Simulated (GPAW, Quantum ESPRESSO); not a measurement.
# Core-hole calculation of the Al K edge in Al (Aluminum, Fm-3m), part 3 of 4

Do two independent programs agree on the Al K edge of Al (Aluminum, Fm-3m)? The same cell and functional are run with XSpectra and with GPAW.

Quantum ESPRESSO 7.5 and GPAW 26.7.0; core-hole supercells, plane-wave PAW LDA.

So far. Step 8 (Spectrum with XCH, Al atom 1 (Quantum ESPRESSO)): The total-energy difference is 1563.64 eV. One term is added: -13.88 eV, since the hole is spin-paired here and a spin-polarised one costs that much less in the free atom (computed apart). The photon energy is then 1549.76 eV. The tabulated edge of the element is 1559 eV. The functional leaves an error in such absolute values: in the free atom LDA prices this hole 7.2 eV below PBE (computed apart), and PBE is itself good to a few eV.

**9. Another broadening**

Level of this step: X-ray absorption near-edge structure, plane-wave PAW LDA, one-electron final states by a Lanczos continued fraction (Quantum ESPRESSO).

The final state's lifetime shortens with energy, so measured features broaden above the edge; the saved Lanczos coefficients are redrawn with a width that grows.

The input, xspectra_plot.in:

```
&input_xspectra
   calculation='xanes_dipole', edge='K'
   prefix='x', outdir='tmp', xiabs=1, xe0=7.7742
   xonly_plot=.true., x_save_file='xanes.sav'
   xniter=3000, xcheck_conv=20, xerror=0.005
   xcoordcrys=.false., xepsilon(1)=1, xepsilon(2)=0, xepsilon(3)=0
/
&plot
   xnepoint=413, xemin=-10, xemax=45, terminator=.true., cut_occ_states=.true.
   gamma_mode='variable', gamma_energy(1)=4, gamma_energy(2)=25, gamma_value(1)=0.3, gamma_value(2)=2.5
/
&pseudos
   filecore='../Al.wfc'
/
&cut_occ
   cut_desmooth=0.1, cut_stepl=0.05, cut_stepu=0.05, cut_ierror=1e-5
/
6 6 6 0 0 0
```

Launch:

```console
> OMP_NUM_THREADS=1 xspectra.x -in xspectra_plot.in > xspectra_plot.out
```

Numbers of over 12 decimals in the logs are rounded to 6 here.

Output:

```text
     [... banner and references ...]
Reading input_file
     -------------------------------------------------------------------------

     calculation: xanes_dipole

     xonly_plot: TRUE
        => only the spectrum plot

     main plot parameters:
        cut_occ_states: TRUE
        gamma_mode:  variable
        -> first, constant up to point ( 4.00, 0.30) [eV]
        -> then, linear up to point (25.00, 2.50) [eV]
        -> finally, constant up to xemax
        xemin [eV]: -10.00
        xemax [eV]:  45.00
        xnepoint:  413
[...]
xemin [eV]: -10.00
        xemax [eV]:  45.00
        xnepoint:  413
        energy-dependent broadening parameter:
         -> first, constant up to point ( 4.00, 0.30) [eV]
         -> then, linear up to point (25.00, 2.50) [eV]
         -> finally, constant up to xemax
        Core level energy [eV]:  -1559.
         (from electron binding energy of neutral atoms in X-ray data booklet)

     Cross-section successfully written in xanes.dat

     -------------------------------------------------------------------------
                                END JOB XSpectra
     -------------------------------------------------------------------------
[key lines of the parts left out:]
Fermi level [eV]:   7.9692
```

Elapsed: 2.5 s, on 1 MPI rank of Arm Neoverse V2, shared host; peak memory 0.05 GiB.

With a Lorentzian half width 0.3 eV up to 4 eV, rising linearly to 2.5 eV at 25 eV, the maxima are 1.3 eV (0.89), 2.3 eV (1.09), 4.0 eV (1.57), 5.2 eV (1.37), 6.3 eV (1.28) and 12.2 eV (1.12).

**10. Ground state of the crystal (GPAW)**

The second program starts from its own ground state, on the same cell and functional.

The input, scf.py:

```python
import numpy as np
from ase import Atoms
from ase.parallel import parprint, paropen
from gpaw import GPAW, PW, FermiDirac, Mixer, MixerDif, setup_paths
from gpaw.test import gen
setup_paths.insert(0, '.')
gen('Al', name='nch1s', xcname='LDA', corehole=(1, 0, 0), write_xml=True)
from gpaw.mpi import world
world.barrier()

atoms = Atoms('Al',
    cell=[[0, 2.024805, 2.024805],
     [2.024805, 0, 2.024805],
     [2.024805, 2.024805, 0]],
    scaled_positions=[[0, 0, 0]],
    pbc=True)
atoms.calc = calc = GPAW(legacy_gpaw=True, mode=PW(500), xc='LDA', setups={0: 'nch1s'},
    kpts={'size': (10, 10, 10), 'gamma': True}, occupations=FermiDirac(0.05),
    charge=0, mixer=Mixer(0.1, 5, 50), maxiter=150,
    convergence={'density': 0.0001}, txt='scf.txt')
energy = atoms.get_potential_energy() + calc.get_reference_energy()
ef = calc.get_fermi_level()
out = dict(energy=energy, fermi=ef, forces=atoms.get_forces().tolist())
parprint(f'all-electron energy {energy:.4f} eV, Fermi level {ef:.4f} eV')
ev = np.array([[calc.get_eigenvalues(k, s) for k in range(len(calc.get_ibz_k_points()))] for s in range(calc.get_number_of_spins())])
out['homo'], out['lumo'], out['counts'] = ev[ev < ef].max(), ev[ev > ef].min(), sorted(set((ev < ef).sum((0, 2)).tolist()))
out['filled'] = (ev[:, 0] < ef).sum(1).tolist()
import json
with paropen('out.json', 'w') as f:
    json.dump(out, f)
```

Launch:

```console
> OMP_NUM_THREADS=1 mpirun -n 4 gpaw python scf.py
```

Output:

```text
Input parameters:
  convergence: {density: 0.0001}
  kpts: {gamma: True,
         size: (10, 10, 10)}
  maxiter: 150
  mixer: {backend: pulay,
          beta: 0.1,
          method: separate,
          nmaxold: 5,
          weight: 50}
  mode: {ecut: 500.0,
         name: pw}
  occupations: {fixmagmom: False,
                name: fermi-dirac,
                width: 0.05}
  setups: {0: nch1s}

Initialize ...

[...]
--------------------------------
3s(2) :    -0.287726     1.053448
*s    :     0.712274
3p(1) :    -0.102289     0.999482
*p    :     0.897711
*d    :     0.000000
--------------------------------

Diagonalizing with gridspacing h=0.050

state   all-electron     PAW
-------------------------------
3s:      -0.287726    -0.287811
3p:      -0.102289    -0.102345
*d:                    0.027274
*f:                    0.064816
-------------------------------
all-electron energy -6582.5709 eV, Fermi level 7.0366 eV
[key lines of the parts left out:]
Converged after 9 iterations.
Dipole moment: (0.000000, 0.000000, 0.000000) |e|*Ang
Free energy:     -4.153341
Fermi level: 7.03661
```

The mesh shows no gap, so the system is treated as a metal and the core electron is put at the Fermi level (neutral cell).

**11. Spectrum without a core hole, Al atom 1 (GPAW)**

Without a hole the spectrum is the empty density of states of the right symmetry on the absorber, weighted by matrix elements. It needs only the small cell and serves as the baseline. The data set with a hole of occupation 0 only carries the core orbital.

The input, xas.py:

```python
import numpy as np
from ase import Atoms
from ase.parallel import parprint, paropen
from gpaw import GPAW, PW, FermiDirac, Mixer, MixerDif, setup_paths
from gpaw.test import gen
setup_paths.insert(0, '.')
gen('Al', name='nch1s', xcname='LDA', corehole=(1, 0, 0), write_xml=True)
from gpaw.mpi import world
world.barrier()

atoms = Atoms('Al',
    cell=[[0, 2.024805, 2.024805],
     [2.024805, 0, 2.024805],
     [2.024805, 2.024805, 0]],
    scaled_positions=[[0, 0, 0]],
    pbc=True)
atoms.calc = calc = GPAW(legacy_gpaw=True, mode=PW(500), xc='LDA', setups={0: 'nch1s'},
    kpts={'size': (14, 14, 14), 'gamma': True}, occupations=FermiDirac(0.1),
    charge=0, mixer=Mixer(0.1, 5, 50), maxiter=150,
    convergence={'density': 0.0001}, txt='scf.txt')
energy = atoms.get_potential_energy() + calc.get_reference_energy()
ef = calc.get_fermi_level()
out = dict(energy=energy, fermi=ef, forces=atoms.get_forces().tolist())
parprint(f'all-electron energy {energy:.4f} eV, Fermi level {ef:.4f} eV')
ev = np.array([[calc.get_eigenvalues(k, s) for k in range(len(calc.get_ibz_k_points()))] for s in range(calc.get_number_of_spins())])
out['homo'], out['lumo'], out['counts'] = ev[ev < ef].max(), ev[ev > ef].min(), sorted(set((ev < ef).sum((0, 2)).tolist()))
out['filled'] = (ev[:, 0] < ef).sum(1).tolist()

from ase.units import Ha
from gpaw.xas import dipole_matrix_elements
nb = int(calc.get_number_of_electrons() / 2) + 13
top = nb
nscf = calc.fixed_density(kpts={'size': (13, 13, 13), 'gamma': True},
    convergence={'eigenstates': 1.0}, txt='nscf.txt')
nscf.diagonalize_full_hamiltonian(nbands=nb)
cell = atoms.cell.array
ops = [cell.T @ U.T @ np.linalg.inv(cell.T) for U in nscf.wfs.kd.symmetry.op_scc]
E = np.arange(-25, 34, 0.1)
fwhm = np.interp(E, [4, 25], [0.9, 3.5])
Y, X, zero, highest = 0, 0, 1e9, 1e9
for spin in range(nscf.get_number_of_spins()):
    wfs = nscf.wfs
    A = dipole_matrix_elements(wfs.setups[0])
    eps = np.zeros((wfs.kd.nibzkpts, nb))
    d = np.zeros((3, A.shape[1], wfs.kd.nibzkpts, nb), complex)
    for kpt in wfs.kpt_u:
        if kpt.s == spin and 0 in kpt.P_ani:
            eps[kpt.k] = kpt.eps_n * Ha
            d[:, :, kpt.k] = (kpt.weight * wfs.nspins / 2) ** 0.5 * np.inner(A, kpt.P_ani[0])
    world.sum(eps)
    world.sum(d)
    T = np.einsum('amkn,bmkn->abkn', d, d.conj()).real
    T = sum(np.einsum('ai,ijkn,bj->abkn', R, T, R) for R in ops) / len(ops)
    empty = eps > ef
    zero, highest = min(zero, eps[empty].min()), min(highest, eps[:, top - 1].min())
    lines = [(eps, T, empty)] if spin == 0 else lines + [(eps, T, empty)]
for eps, T, empty in lines:
    f = np.einsum('aakn->akn', T).reshape(3, -1)
    x = eps.ravel() - zero
    w = np.interp(x, E, fwhm) / 2.35482
    g = np.exp(-0.5 * ((E[:, None] - x) / w) ** 2) / (w * (2 * np.pi) ** 0.5)
    Y = Y + (f * empty.ravel()) @ g.T
    X = X + (f * ~empty.ravel()) @ g.T
out.update(E=E.round(2).tolist(), xas=Y.tolist(), xes=X.tolist(), zero=zero, valid=highest - zero, nk=len(eps), nb=nb)
for i in range(0, len(E), 10):
    parprint(f'{E[i]:7.2f}', *(f'{v:10.3e}' for v in Y[:, i]))
import json
with paropen('out.json', 'w') as f:
    json.dump(out, f)
```

Launch:

```console
> OMP_NUM_THREADS=1 mpirun -n 4 gpaw python xas.py
```

Output:

```text
Input parameters:
  convergence: {density: 0.0001}
  kpts: {gamma: True,
         size: (14, 14, 14)}
  maxiter: 150
  mixer: {backend: pulay,
          beta: 0.1,
          method: separate,
          nmaxold: 5,
          weight: 50}
  mode: {ecut: 500.0,
         name: pw}
  occupations: {fixmagmom: False,
                name: fermi-dirac,
                width: 0.1}
  setups: {0: nch1s}

Initialize ...

[...]
*p    :     0.897711
*d    :     0.000000
--------------------------------

Diagonalizing with gridspacing h=0.050

state   all-electron     PAW
-------------------------------
3s:      -0.287726    -0.287811
3p:      -0.102289    -0.102345
*d:                    0.027274
*f:                    0.064816
-------------------------------
all-electron energy -6582.5832 eV, Fermi level 6.8842 eV
[...]
32.00  7.316e-06  7.316e-06  7.316e-06
  33.00  9.098e-06  9.098e-06  9.098e-06
[key lines of the parts left out:]
Converged after 9 iterations.
Dipole moment: (-0.000000, -0.000000, -0.000000) |e|*Ang
Free energy:     -4.170093
Fermi level: 6.88421
```

The Al K spectrum, Al atom 1, no core hole (energy from the lowest empty level; intensity scaled to a mean of 1 over the first 20 eV):

```csv
E (eV),intensity
-2.0,0.00
-1.0,0.00
0.0,0.23
1.0,0.57
2.0,0.62
3.0,0.73
4.0,0.81
5.0,0.98
6.0,1.19
7.0,1.14
8.0,1.01
9.0,0.95
10.0,0.97
11.0,1.05
12.0,1.16
13.0,1.21
14.0,1.21
15.0,1.26
16.0,1.22
17.0,1.16
18.0,1.09
19.0,0.99
20.0,0.92
21.0,0.86
22.0,0.77
```

Main maxima below 22 eV (height): 1.5 eV (0.67), 3.3 eV (0.76), 6.2 eV (1.19) and 15.2 eV (1.26). 

The same matrix elements for filled bands give the Al K emission of Al atom 1 (ground-state approximation; energy from the lowest empty level, largest value 1):

```csv
E (eV),emission
-24.00,0.00
-23.25,0.00
-22.50,0.00
-21.75,0.00
-21.00,0.00
-20.25,0.00
-19.50,0.00
-18.75,0.00
-18.00,0.00
-17.25,0.00
-16.50,0.00
-15.75,0.00
-15.00,0.00
-14.25,0.00
-13.50,0.00
-12.75,0.00
-12.00,0.00
-11.25,0.00
-10.50,0.02
-9.75,0.06
-9.00,0.11
-8.25,0.18
-7.50,0.24
-6.75,0.33
-6.00,0.41
-5.25,0.51
-4.50,0.61
-3.75,0.75
-3.00,0.82
-2.25,1.00
-1.50,0.83
-0.75,0.95
0.00,0.58
0.75,0.03
1.50,0.00
2.25,0.00
3.00,0.00
```

Emission maxima: -2.2 eV (1.00) and -0.6 eV (0.98).

**12. Reference energy of the supercell (GPAW)**

Total energies of two programs can't be mixed, so the cell and mesh of GPAW's hole run get a reference energy of their own.

Edit scf.py of step 10 so:

```diff
@@ -10,10 +10,17 @@
 
-atoms = Atoms('Al',
-    cell=[[0, 2.024805, 2.024805],
-     [2.024805, 0, 2.024805],
-     [2.024805, 2.024805, 0]],
-    scaled_positions=[[0, 0, 0]],
+atoms = Atoms('Al8',
+    cell=[[0, 4.04961, 4.04961],
+     [4.04961, 0, 4.04961],
+     [4.04961, 4.04961, 0]],
+    scaled_positions=[[0, 0, 0],
+     [0, 0, 0.5],
+     [0, 0.5, 0],
+     [0.5, 0, 0],
+     [0, 0.5, 0.5],
+     [0.5, 0, 0.5],
+     [0.5, 0.5, 0],
+     [0.5, 0.5, 0.5]],
     pbc=True)
 atoms.calc = calc = GPAW(legacy_gpaw=True, mode=PW(500), xc='LDA', setups={0: 'nch1s'},
-    kpts={'size': (10, 10, 10), 'gamma': True}, occupations=FermiDirac(0.05),
+    kpts={'size': (5, 5, 5), 'gamma': True}, occupations=FermiDirac(0.1),
     charge=0, mixer=Mixer(0.1, 5, 50), maxiter=150,
```

Launch:

```console
> OMP_NUM_THREADS=1 mpirun -n 4 gpaw python scf.py
```

Output:

```text
Input parameters:
  convergence: {density: 0.0001}
  kpts: {gamma: True,
         size: (5, 5, 5)}
  maxiter: 150
  mixer: {backend: pulay,
          beta: 0.1,
          method: separate,
          nmaxold: 5,
          weight: 50}
  mode: {ecut: 500.0,
         name: pw}
  occupations: {fixmagmom: False,
                name: fermi-dirac,
                width: 0.1}
  setups: {0: nch1s}

Initialize ...

[...]
--------------------------------
3s(2) :    -0.287726     1.053448
*s    :     0.712274
3p(1) :    -0.102289     0.999482
*p    :     0.897711
*d    :     0.000000
--------------------------------

Diagonalizing with gridspacing h=0.050

state   all-electron     PAW
-------------------------------
3s:      -0.287726    -0.287811
3p:      -0.102289    -0.102345
*d:                    0.027274
*f:                    0.064816
-------------------------------
all-electron energy -52660.5857 eV, Fermi level 7.0184 eV
[key lines of the parts left out:]
Converged after 9 iterations.
Dipole moment: (-0.000000, -0.000000, -0.000000) |e|*Ang
Free energy:    -33.297489
Fermi level: 7.01842
```

Reference energy: -52660.586 eV with the cores included.

[end of part 3 of 4]

[Banner, clock and machine lines of the logs are left out without a mark of their own.]

[Logs are printed without paths, hosts, clocks, repeated set-up lines and the standing remarks that a program may print on its own settings, such as how far it seeks lower states.]

[Hosts, paths, dates, database ids (printed as entryN), source tags and the programs' standing remarks are cut or masked in the printed files.]

[Lists of maxima count a maximum above −3 eV only where it reaches 4 % of the highest in the window and stands out from its surroundings by 2 % of it (1.5 % where it reaches 55 %); shoulders and weaker maxima are passed over, and of the rest the first, up to two pre-edge ones and the few strongest are named.]
